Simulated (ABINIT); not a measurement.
Two runs on BN (R3m).

```
B N
1.0
     1.25112    0.72234    3.37293
    -1.25112    0.72234    3.37293
     0.00000   -1.44467    3.37293
B N
1 1
Direct
  0.99967 0.99967 0.99967
  0.33276 0.33276 0.33276
```

The cell and positions are those that the Materials Project relaxed with its own functionals (PBE, PBE+U or r2SCAN), kept fixed. This is not the form that BN usually takes at ambient conditions.

The first (ABINIT, G0W0 on LDA, norm-conserving files, 8×8×8 mesh, 62 bands, screening to 149.7 eV, Godby-Needs plasmon pole) moved the gap on the mesh from 4.14 eV to 5.79 eV.

**Question.** What gap does the second give (ABINIT, G0W0 on LDA, norm-conserving files, 8×8×8 mesh, 144 bands, screening to 269.4 eV, Godby-Needs plasmon pole)?

5.90 eV, that is +0.11 eV from the first. More bands and a higher cutoff deepen the correlation part, unequally for the two edges.

A denser mesh or path gives a starting gap of 4.08 eV: the GW mesh misses a band edge, so its gaps are not the fundamental one.

Wall times in the study that this comes from, which may hold more runs than are used here (ABINIT, LDA, BN, 2 atoms, cutoff 36 Ha), all on 4 MPI ranks of Arm Neoverse V2, shared host:

| run | k-mesh | bands | screening cutoff | frequencies | wall time |
| --- | --- | --- | --- | --- | --- |
| SCF | 10×10×10 | – | – | – | 15 s |
| states at fixed density | 8×8×8 | 476 | – | – | 45 s |
| screening | 8×8×8 | 62 | 5.5 Ha | plasmon pole | 5.2 min |
| G0W0 self-energy | 8×8×8 | 62 | 5.5 Ha | plasmon pole | 35 s |
| screening | 8×8×8 | 144 | 9.9 Ha | plasmon pole | 18 min |
| G0W0 self-energy | 8×8×8 | 144 | 9.9 Ha | plasmon pole | 3.7 min |

Each time is that of one step. Some steps read the files of earlier runs, which need not all be listed here.

[Paths, hosts, dates, memory and timing lines, banners, echoed tables and standing remarks are left out of the program output.]

[Logs are printed without paths, hosts, clocks, repeated set-up lines and the standing remarks that a program may print on its own settings, such as how far it seeks lower states.]

[Runs of the session that timed out or met a known fault of the program may be left out.]

[Hosts, paths, dates, database ids (printed as entryN), source tags and the programs' standing remarks are cut or masked in the printed files.]

[G0W0 gaps are taken among the corrected bands and points alone; a level outside them can change the order at an edge.]

[Where the unnamed code stands beside ABINIT at settings called matched, ABINIT's density can come from a denser mesh and the files from another edition; pairs whose starting gaps differed by over 0.03 eV were left out, so agreement reads better than it is.]
